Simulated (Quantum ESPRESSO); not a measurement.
# MgNi3C (Pm-3m): phonons by level of theory, part 2 of 4

How much do the vibrations of MgNi3C (Pm-3m) move from one level of theory to another?

Quantum ESPRESSO 7.5; DFT LDA, scalar-relativistic, plane waves, PseudoDojo norm-conserving pseudopotentials.

So far. Step 2 (A probe with smearing): No gap opens on this mesh, so smearing is kept; the start stands at -11 GPa. Step 4 (Ground state): The cell stands at 0.08 GPa, close enough for phonons.

## Step 5: Linear response at Γ

At q = 0 one unit cell holds all displacements; symmetry groups them into irreducible representations that are solved one by one. With smeared occupations no response to a homogeneous field can be asked.

Input file ph.in:

```
phonons
&INPUTPH
  prefix       = 'x'
  outdir       = './tmp'
  fildyn       = 'g.dyn'
  tr2_ph       = 1.0d-18
  alpha_mix(1) = 0.4
  nmix_ph      = 8
/
0.000000000000 0.000000000000 0.000000000000
```

On the command line:

```
$ OMP_NUM_THREADS=1 mpirun -n 4 ph.x -nk 4 -in ph.in > ph.out
```

The log of the run:

```text
[banners, grids, parts of the stress and lines that vanish by symmetry left out]
[banner, memory and clock lines left out]
Program PHONON v.7.5

     ./tmp/x.save/

     IMPORTANT: XC functional enforced from input :
     Exchange-correlation= PW
                           (   1   4   0   0   0   0   0)
     Any further DFT definition will be discarded
     Please, verify this is what you really want

     G-vector sticks info

     Reading collected, re-writing distributed wavefunctions in ./tmp/

     Number and degeneracy of irreps per q-point
       N         xq(1)         xq(2)         xq(3)   N irreps
       1   0.000000000   0.000000000   0.000000000       5
        3   3   3   3   3

     Calculation of q =    0.0000000   0.0000000   0.0000000

     phonons

     bravais-lattice index     =            1
     lattice parameter (alat)  =       7.0567  a.u.
     unit-cell volume          =     351.4032 (a.u.)^3
     number of atoms/cell      =            5
     number of atomic types    =            3
     kinetic-energy cut-off    =      98.0000  Ry
     charge density cut-off    =     392.0000  Ry
     convergence threshold     =      1.0E-18
     beta                      =       0.4000
     number of iterations used =            8
     Exchange-correlation= PW
                           (   1   4   0   0   0   0   0)

     celldm(1)=    7.05670  celldm(2)=    0.00000  celldm(3)=    0.00000
     celldm(4)=    0.00000  celldm(5)=    0.00000  celldm(6)=    0.00000

     crystal axes: (cart. coord. in units of alat)
               a(1) = (  1.0000  0.0000  0.0000 )
               a(2) = (  0.0000  1.0000  0.0000 )
               a(3) = (  0.0000  0.0000  1.0000 )

     reciprocal axes: (cart. coord. in units 2 pi/alat)
               b(1) = (  1.0000  0.0000  0.0000 )
               b(2) = (  0.0000  1.0000  0.0000 )
               b(3) = (  0.0000  0.0000  1.0000 )

     Atoms inside the unit cell:

     Cartesian axes

     site n.  atom      mass           positions (alat units)
        1  Mg     24.3050   tau(    1) = (    0.00000    0.00000    0.00000  )
        2  Ni     58.6934   tau(    2) = (    0.00000    0.50000    0.50000  )
        3  Ni     58.6934   tau(    3) = (    0.50000    0.00000    0.50000  )
        4  Ni     58.6934   tau(    4) = (    0.50000    0.50000    0.00000  )
        5  C      12.0110   tau(    5) = (    0.50000    0.50000    0.50000  )

     Computing dynamical matrix for
                    q = (   0.0000000   0.0000000   0.0000000 )

     49 Sym.Ops. (with q -> -q+G )

     G cutoff =  494.4588  (  46297 G-vectors)     FFT grid: ( 45, 45, 45)

     number of k points=    35  Marzari-Vanderbilt smearing, width (Ry)=  0.0200
                       cart. coord. in units 2pi/alat
        k(    1) = (   0.0000000   0.0000000   0.0000000), wk =   0.0039062
        k(    2) = (   0.0000000   0.0000000   0.1250000), wk =   0.0234375
        k(    3) = (   0.0000000   0.0000000   0.2500000), wk =   0.0234375
        [... further k-points left out ...]

     PseudoPot. # 1 for Mg read from file:
     ./pseudo/Mg.upf
     Pseudo is Norm-conserving, Zval = 10.0
     Using radial grid of 1510 points,  4 beta functions with:
                l(1) =   0
                l(2) =   0
                l(3) =   1
                l(4) =   1

     PseudoPot. # 2 for Ni read from file:
     ./pseudo/Ni.upf
     Pseudo is Norm-conserving + core correction, Zval = 18.0
     Using radial grid of 1340 points,  6 beta functions with:
                l(1) =   0
                l(2) =   0
                l(3) =   1
                l(4) =   1
                l(5) =   2
                l(6) =   2

     PseudoPot. # 3 for C  read from file:
     ./pseudo/C.upf
     Pseudo is Norm-conserving + core correction, Zval =  4.0
     Using radial grid of 1234 points,  4 beta functions with:
                l(1) =   0
                l(2) =   0
                l(3) =   1
                l(4) =   1

     Mode symmetry, O_h (m-3m)  point group:

     Atomic displacements:
     There are    5 irreducible representations

     Representation     1      3 modes -  To be done

     Representation     2      3 modes -  To be done

     Representation     3      3 modes -  To be done

     Representation     4      3 modes -  To be done

     Representation     5      3 modes -  To be done

     Alpha used in Ewald sum =   2.8000

     Representation #   1 modes #   1   2   3

     Self-consistent Calculation
      iter #   1   av.it.:  11.7
      thresh= 1.000E-02 alpha_mix =  0.400 |ddv_scf|^2 =  1.479E-05
      iter #   2   av.it.:  16.9
      thresh= 3.845E-04 alpha_mix =  0.400 |ddv_scf|^2 =  1.965E-07
      iter #   3   av.it.:  16.8
      thresh= 4.433E-05 alpha_mix =  0.400 |ddv_scf|^2 =  3.080E-08
      iter #   4   av.it.:  17.9
      thresh= 1.755E-05 alpha_mix =  0.400 |ddv_scf|^2 =  5.148E-10
      iter #   5   av.it.:  18.3
      thresh= 2.269E-06 alpha_mix =  0.400 |ddv_scf|^2 =  1.250E-11
      iter #   6   av.it.:  18.6
      thresh= 3.535E-07 alpha_mix =  0.400 |ddv_scf|^2 =  2.297E-13
      iter #   7   av.it.:  18.3
      thresh= 4.793E-08 alpha_mix =  0.400 |ddv_scf|^2 =  2.385E-14
      iter #   8   av.it.:  19.1
      thresh= 1.544E-08 alpha_mix =  0.400 |ddv_scf|^2 =  2.117E-16
      iter #   9   av.it.:  18.3
      thresh= 1.455E-09 alpha_mix =  0.400 |ddv_scf|^2 =  3.262E-18
      iter #  10   av.it.:  18.1
      thresh= 1.806E-10 alpha_mix =  0.400 |ddv_scf|^2 =  3.405E-19

     End of self-consistent calculation

     Convergence has been achieved

     Representation #   2 modes #   4   5   6

     Self-consistent Calculation
      iter #   1   av.it.:  10.9
      thresh= 1.000E-02 alpha_mix =  0.400 |ddv_scf|^2 =  7.131E-06
      iter #   2   av.it.:  16.4
      thresh= 2.670E-04 alpha_mix =  0.400 |ddv_scf|^2 =  3.156E-07
      iter #   3   av.it.:  16.6
      thresh= 5.618E-05 alpha_mix =  0.400 |ddv_scf|^2 =  2.273E-08
      iter #   4   av.it.:  17.0
      thresh= 1.508E-05 alpha_mix =  0.400 |ddv_scf|^2 =  6.680E-10
[...]
End of self-consistent calculation

     Convergence has been achieved

     Representation #   3 modes #   7   8   9

     Self-consistent Calculation
[...]
End of self-consistent calculation

     Convergence has been achieved

     Representation #   4 modes #  10  11  12

     Self-consistent Calculation
[...]
End of self-consistent calculation

     Convergence has been achieved

     Representation #   5 modes #  13  14  15

     Self-consistent Calculation
[...]
iter #   3   av.it.:  17.7
      thresh= 6.445E-05 alpha_mix =  0.400 |ddv_scf|^2 =  3.309E-09
      iter #   4   av.it.:  18.6
      thresh= 5.753E-06 alpha_mix =  0.400 |ddv_scf|^2 =  1.616E-11
      iter #   5   av.it.:  18.4
      thresh= 4.020E-07 alpha_mix =  0.400 |ddv_scf|^2 =  2.427E-12
      iter #   6   av.it.:  19.1
      thresh= 1.558E-07 alpha_mix =  0.400 |ddv_scf|^2 =  2.664E-14
      iter #   7   av.it.:  18.6
      thresh= 1.632E-08 alpha_mix =  0.400 |ddv_scf|^2 =  4.606E-17
      iter #   8   av.it.:  18.2
      thresh= 6.787E-10 alpha_mix =  0.400 |ddv_scf|^2 =  9.947E-18
      iter #   9   av.it.:  18.0
      thresh= 3.154E-10 alpha_mix =  0.400 |ddv_scf|^2 =  1.013E-20

     End of self-consistent calculation

     Convergence has been achieved

     Number of q in the star =    1
     List of q in the star:
          1   0.000000000   0.000000000   0.000000000

     Diagonalizing the dynamical matrix

     q = (    0.000000000   0.000000000   0.000000000 )

 **************************************************************************
     freq (    1) =       0.161041 [THz] =       5.371764 [cm-1]
     freq (    2) =       0.161041 [THz] =       5.371764 [cm-1]
     freq (    3) =       0.161041 [THz] =       5.371764 [cm-1]
     freq (    4) =       4.232231 [THz] =     141.172014 [cm-1]
     freq (    5) =       4.232231 [THz] =     141.172014 [cm-1]
     freq (    6) =       4.232231 [THz] =     141.172014 [cm-1]
     freq (    7) =       5.389472 [THz] =     179.773428 [cm-1]
     freq (    8) =       5.389472 [THz] =     179.773428 [cm-1]
     freq (    9) =       5.389472 [THz] =     179.773428 [cm-1]
     freq (   10) =       8.768449 [THz] =     292.483988 [cm-1]
     freq (   11) =       8.768449 [THz] =     292.483988 [cm-1]
     freq (   12) =       8.768449 [THz] =     292.483988 [cm-1]
     freq (   13) =      18.886221 [THz] =     629.976537 [cm-1]
     freq (   14) =      18.886221 [THz] =     629.976537 [cm-1]
     freq (   15) =      18.886221 [THz] =     629.976537 [cm-1]
 **************************************************************************

     Mode symmetry, O_h (m-3m)  point group:

     freq (   1-   3) =          5.4  [cm-1]   --> T_1u G_15  G_4- I
     freq (   4-   6) =        141.2  [cm-1]   --> T_1u G_15  G_4- I
     freq (   7-   9) =        179.8  [cm-1]   --> T_2u G_25  G_5-
     freq (  10-  12) =        292.5  [cm-1]   --> T_1u G_15  G_4- I
     freq (  13-  15) =        630.0  [cm-1]   --> T_1u G_15  G_4- I
```

The job ended after 35 min (4 MPI ranks of Arm Neoverse V1, shared host).

Read from the output:

- largest acoustic frequency at the zone centre before the sum rule: 5.37 cm⁻¹
- highest optical zone-centre mode (no LO-TO term): 630.0 cm⁻¹
- lowest optical zone-centre mode: 141.2 cm⁻¹

The acoustic modes at Γ come out as far as 5.4 cm⁻¹ from zero, where they should vanish, a small numerical error.

## Step 6: Zone-centre analysis

A rigid shift of the crystal must cost nothing, but grids and finite bases break this; the acoustic sum rule is imposed before the matrix is diagonalised again.

Input file dynmat.in:

```
&INPUT
  fildyn = 'g.dyn'
  asr    = 'simple'
  fileig = 'dynmat.eig'
/
```

On the command line:

```
$ dynmat.x -in dynmat.in > dynmat.out
```

The log of the run:

```text
[banner, memory and clock lines left out]
Program DYNMAT v.7.5

     Reading Dynamical Matrix from file g.dyn
     ...Force constants read
     ...epsilon and Z* not read (not found on file)
     A direction for q was not specified:TO-LO splitting will be absent

     Polarizability (A^3 units)
     multiply by 1.000000 for Clausius-Mossotti correction
         0.000000    0.000000    0.000000
         0.000000    0.000000    0.000000
         0.000000    0.000000    0.000000

     IR activities are in (D/A)^2/amu units

# mode   [cm-1]    [THz]      IR
    1      0.00    0.0000    0.0000
    2      0.00    0.0000    0.0000
    3      0.00    0.0000    0.0000
    4    141.09    4.2299    0.0000
    5    141.09    4.2299    0.0000
    6    141.09    4.2299    0.0000
    7    179.76    5.3891    0.0000
    8    179.76    5.3891    0.0000
    9    179.76    5.3891    0.0000
   10    292.18    8.7592    0.0000
   11    292.18    8.7592    0.0000
   12    292.18    8.7592    0.0000
   13    629.97   18.8859    0.0000
   14    629.97   18.8859    0.0000
   15    629.97   18.8859    0.0000

[end of the log left out, with the tail of the file of modes that dynmat.x writes under the same name]
```

Wall time 0.46 s (1 thread).

This step gave:

| Item | Value |
| --- | --- |
| lowest optical zone-centre mode | 141.1 cm⁻¹ |

Unit eigenvectors of the mass-weighted matrix after the sum rule; no LO-TO term. The modes at Γ (shares of kinetic energy by element, %):

```csv
mode,frequency (cm⁻¹),symmetry,Mg %,Ni %,C %
1,0.0,acoustic,11,83,6
2,0.0,acoustic,11,83,6
3,0.0,acoustic,11,83,6
4,141.1,T1u,9,77,14
5,141.1,T1u,9,77,14
6,141.1,T1u,9,77,14
7,179.8,T2u,0,100,0
8,179.8,T2u,0,100,0
9,179.8,T2u,0,100,0
10,292.2,T1u,80,20,0
11,292.2,T1u,80,20,0
12,292.2,T1u,80,20,0
13,630.0,T1u,0,20,80
14,630.0,T1u,0,20,80
15,630.0,T1u,0,20,80
```

Displacements in mode 6 (141.1 cm⁻¹), the largest set to 1:
```
Mg1 -0.01  0.01 -0.55
Ni2  0.02  0.00 -0.43
Ni3 -0.01 -0.01 -0.43
Ni4 -0.01  0.00  0.87
C5   0.02 -0.01  1.00
```

Displacements in mode 9 (179.8 cm⁻¹), the largest set to 1:
```
Mg1  0.00  0.00  0.00
Ni2  0.00  1.00  0.72
Ni3 -0.07  0.00 -0.72
Ni4  0.07 -1.00  0.00
C5   0.00  0.00  0.00
```

The rule also moves an optical mode by 0.3 cm⁻¹.

## Step 7: Relaxing the cell and atoms, PBE, PseudoDojo NC

Each level has its own equilibrium cell, and frequencies belong to that cell.

The potential files change with the level, under the same file names as before.

This step: DFT PBE, scalar-relativistic, plane waves, PseudoDojo norm-conserving pseudopotentials (Quantum ESPRESSO 7.5).

Input file relax.in:

```
&CONTROL
  calculation   = 'vc-relax'
  prefix        = 'x'
  outdir        = './tmp'
  pseudo_dir    = './pseudo'
  tprnfor       = .true.
  tstress       = .true.
  forc_conv_thr = 2.0d-05
  etot_conv_thr = 1.0d-07
  nstep         = 40
/
&SYSTEM
  ibrav       = 1
  celldm(1)   = 7.05670379
  nat         = 5
  ntyp        = 3
  ecutwfc     = 118
  occupations = 'smearing'
  smearing    = 'mv'
  degauss     = 0.02
/
&ELECTRONS
  conv_thr         = 1.0d-11
  mixing_beta      = 0.7
  electron_maxstep = 100
/
&IONS
/
&CELL
  press_conv_thr = 0.2
/
ATOMIC_SPECIES
 Mg     24.3050  Mg.upf
 Ni     58.6934  Ni.upf
 C      12.0110  C.upf
ATOMIC_POSITIONS crystal
 Mg     0.000000000   0.000000000   0.000000000
 Ni     0.000000000   0.500000000   0.500000000
 Ni     0.500000000   0.000000000   0.500000000
 Ni     0.500000000   0.500000000   0.000000000
 C      0.500000000   0.500000000   0.500000000
K_POINTS automatic
 6 6 6 0 0 0
```

On the command line:

```
$ OMP_NUM_THREADS=1 mpirun -n 4 pw.x -nk 4 -in relax.in > relax.out
```

The log of the run:

```text
[banners, grids, parts of the stress and lines that vanish by symmetry left out]
[banner, memory and clock lines left out]
Program PWSCF v.7.5

[...]
kinetic-energy cutoff     =     118.0000  Ry
     charge density cutoff     =     472.0000  Ry
     scf convergence threshold =      1.0E-11
[...]
energy convergence thresh.=      1.0E-07
     force convergence thresh. =      2.0E-05
     press convergence thresh. =      2.0E-01
     Exchange-correlation= PBE
                           (   1   4   3   4   0   0   0)
[...]
48 Sym. Ops., with inversion, found
[...]
number of k points=    20  Marzari-Vanderbilt smearing, width (Ry)=  0.0200
[...]
End of self-consistent calculation
[...]
the Fermi energy is    15.9316 ev
!    total energy              =   -1137.61966621 Ry
[...]
(   1   4   3   4   0   0   0)
[...]
48 Sym. Ops., with inversion, found
[...]
number of k points=    20  Marzari-Vanderbilt smearing, width (Ry)=  0.0200
[...]
End of self-consistent calculation
[...]
the Fermi energy is    14.6154 ev
!    total energy              =   -1137.63049480 Ry
[...]
convergence has been achieved in  11 iterations
[...]
atom    1 type  1   force =     0.00000000    0.00000000    0.00000000
     atom    2 type  2   force =     0.00000000    0.00000000    0.00000000
     atom    3 type  2   force =     0.00000000    0.00000000    0.00000000
     atom    4 type  2   force =     0.00000000    0.00000000    0.00000000
     atom    5 type  3   force =     0.00000000    0.00000000    0.00000000
     Total force =     0.000000     Total SCF correction =     0.000000
[...]
total   stress  (Ry/bohr**3)                   (kbar)     P=        0.03
[...]
XML data file, charge density, pseudopotentials, collected wavefunctions
```

Wall time 2.2 min (4 MPI ranks).

Step by step:

```csv
step,energy less that of the first step (eV),largest force (eV/Å),pressure (GPa),volume (Å³)
1,0.0000,0.0000,13.72,52.07
2,-0.1468,0.0000,-0.25,55.80
3,-0.1469,0.0000,-0.03,55.73
4,-0.1469,0.0000,0.00,55.72
5,-0.1473,0.0000,0.00,55.72
```

```csv
"conventional cell, symmetrised",before,after,change
a (Å),3.734,3.819,+2.3 %
b (Å),3.734,3.819,+2.3 %
c (Å),3.734,3.819,+2.3 %
volume (Å³/atom),10.41,11.14,+7.0 %
```

Final coordinates:

```
Mg Ni C
1.0
     3.81948    0.00000    0.00000
     0.00000    3.81948    0.00000
     0.00000    0.00000    3.81948
Mg Ni C
1 3 1
Direct
  0.00000 0.00000 0.00000
  0.00000 0.50000 0.50000
  0.50000 0.00000 0.50000
  0.50000 0.50000 0.00000
  0.50000 0.50000 0.50000
```

Numbers from this step:

```yaml
volume_per_atom: 11.14 Å³
pressure: 0.003000 GPa
```

The volume changes by +7.0 % from the cell with which this run began.

## Step 8: Self-consistent run for the response, PBE, PseudoDojo NC

Input file scf.in:

```
&CONTROL
  calculation = 'scf'
  prefix      = 'x'
  outdir      = './tmp'
  pseudo_dir  = './pseudo'
  tprnfor     = .true.
  tstress     = .true.
/
&SYSTEM
  ibrav       = 1
  celldm(1)   = 7.21777903
  nat         = 5
  ntyp        = 3
  ecutwfc     = 98.0
  occupations = 'smearing'
  smearing    = 'mv'
  degauss     = 0.02
/
&ELECTRONS
  conv_thr         = 1.0d-12
  mixing_beta      = 0.7
  electron_maxstep = 100
/
ATOMIC_SPECIES
 Mg     24.3050  Mg.upf
 Ni     58.6934  Ni.upf
 C      12.0110  C.upf
ATOMIC_POSITIONS crystal
 Mg     0.000000000   0.000000000   0.000000000
 Ni     0.000000000   0.500000000   0.500000000
 Ni     0.500000000   0.000000000   0.500000000
 Ni     0.500000000   0.500000000   0.000000000
 C      0.500000000   0.500000000   0.500000000
K_POINTS automatic
 8 8 8 0 0 0
```

On the command line:

```
$ OMP_NUM_THREADS=1 mpirun -n 4 pw.x -nk 4 -in scf.in > scf.out
```

The log of the run:

```text
[banners, grids, parts of the stress and lines that vanish by symmetry left out]
[banner, memory and clock lines left out]
Program PWSCF v.7.5

[...]
kinetic-energy cutoff     =      98.0000  Ry
     charge density cutoff     =     392.0000  Ry
     scf convergence threshold =      1.0E-12
[...]
Exchange-correlation= PBE
                           (   1   4   3   4   0   0   0)
[...]
48 Sym. Ops., with inversion, found
[...]
number of k points=    35  Marzari-Vanderbilt smearing, width (Ry)=  0.0200
[...]
End of self-consistent calculation
[...]
the Fermi energy is    14.6335 ev
!    total energy              =   -1137.62997835 Ry
[...]
convergence has been achieved in  10 iterations
[...]
atom    1 type  1   force =     0.00000000    0.00000000    0.00000000
     atom    2 type  2   force =     0.00000000    0.00000000    0.00000000
     atom    3 type  2   force =     0.00000000    0.00000000    0.00000000
     atom    4 type  2   force =     0.00000000    0.00000000    0.00000000
     atom    5 type  3   force =     0.00000000    0.00000000    0.00000000
     Total force =     0.000000     Total SCF correction =     0.000000
[...]
total   stress  (Ry/bohr**3)                   (kbar)     P=        0.78
[...]
XML data file, charge density, pseudopotentials, collected wavefunctions
```

Wall time 38 s (4 MPI ranks).

Read from the output:

| Item | Value |
| --- | --- |
| pressure | 0.078 GPa |

## Step 9: Zone-centre response, PBE, PseudoDojo NC

It starts from a fresh copy of the ground state of step 8.

ph.in is that of step 5.

On the command line:

```
$ OMP_NUM_THREADS=1 mpirun -n 4 ph.x -nk 4 -in ph.in > ph.out
```

The log of the run:

```text
[banners, grids, parts of the stress and lines that vanish by symmetry left out]
[banner, memory and clock lines left out]
Program PHONON v.7.5

[...]
Exchange-correlation= PBE
                           (   1   4   3   4   0   0   0)
[...]
kinetic-energy cut-off    =      98.0000  Ry
     charge density cut-off    =     392.0000  Ry
     convergence threshold     =      1.0E-18
[...]
Exchange-correlation= PBE
                           (   1   4   3   4   0   0   0)
[...]
q = (   0.0000000   0.0000000   0.0000000 )
     49 Sym.Ops. (with q -> -q+G )
     G cutoff =  517.2893  (  49317 G-vectors)     FFT grid: ( 45, 45, 45)
     number of k points=    35  Marzari-Vanderbilt smearing, width (Ry)=  0.0200
[...]
Mode symmetry, O_h (m-3m)  point group:
[...]
Representation #   1 modes #   1   2   3
[...]
End of self-consistent calculation
     Convergence has been achieved
[...]
freq (    2) =       0.893274 [THz] =      29.796428 [cm-1]
     freq (    3) =       0.893274 [THz] =      29.796428 [cm-1]
     freq (    4) =       4.347717 [THz] =     145.024233 [cm-1]
     freq (    5) =       4.347717 [THz] =     145.024233 [cm-1]
     freq (    6) =       4.347717 [THz] =     145.024233 [cm-1]
     freq (    7) =       5.137817 [THz] =     171.379114 [cm-1]
     freq (    8) =       5.137817 [THz] =     171.379114 [cm-1]
     freq (    9) =       5.137817 [THz] =     171.379114 [cm-1]
     freq (   10) =       8.673335 [THz] =     289.311318 [cm-1]
     freq (   11) =       8.673335 [THz] =     289.311318 [cm-1]
     freq (   12) =       8.673335 [THz] =     289.311318 [cm-1]
     freq (   13) =      16.939106 [THz] =     565.027740 [cm-1]
     freq (   14) =      16.939106 [THz] =     565.027740 [cm-1]
     freq (   15) =      16.939106 [THz] =     565.027740 [cm-1]
[...]
Mode symmetry, O_h (m-3m)  point group:
     freq (   1-   3) =         29.8  [cm-1]   --> T_1u G_15  G_4- I
     freq (   4-   6) =        145.0  [cm-1]   --> T_1u G_15  G_4- I
     freq (   7-   9) =        171.4  [cm-1]   --> T_2u G_25  G_5-
     freq (  10-  12) =        289.3  [cm-1]   --> T_1u G_15  G_4- I
     freq (  13-  15) =        565.0  [cm-1]   --> T_1u G_15  G_4- I
```

Elapsed: 39 min, on 4 MPI ranks; 2.6 h of CPU time.

Read from the output:

```
largest acoustic frequency at the zone centre before the sum rule : 29.8 cm⁻¹
highest optical zone-centre mode (no LO-TO term)                  : 565.0 cm⁻¹
lowest optical zone-centre mode                                   : 145.0 cm⁻¹
```

The acoustic modes at Γ come out as far as 29.8 cm⁻¹ from zero, where they should vanish, a sizeable error of basis and grid.

[end of part 2 of 4]

[Host names and launcher messages were left out of these logs when they were recorded.]

[Logs are printed without paths, hosts, clocks, repeated set-up lines and the standing remarks that a program may print on its own settings, such as how far it seeks lower states.]

[Hosts, paths, dates, database ids (printed as entryN), source tags and the programs' standing remarks are cut or masked in the printed files.]
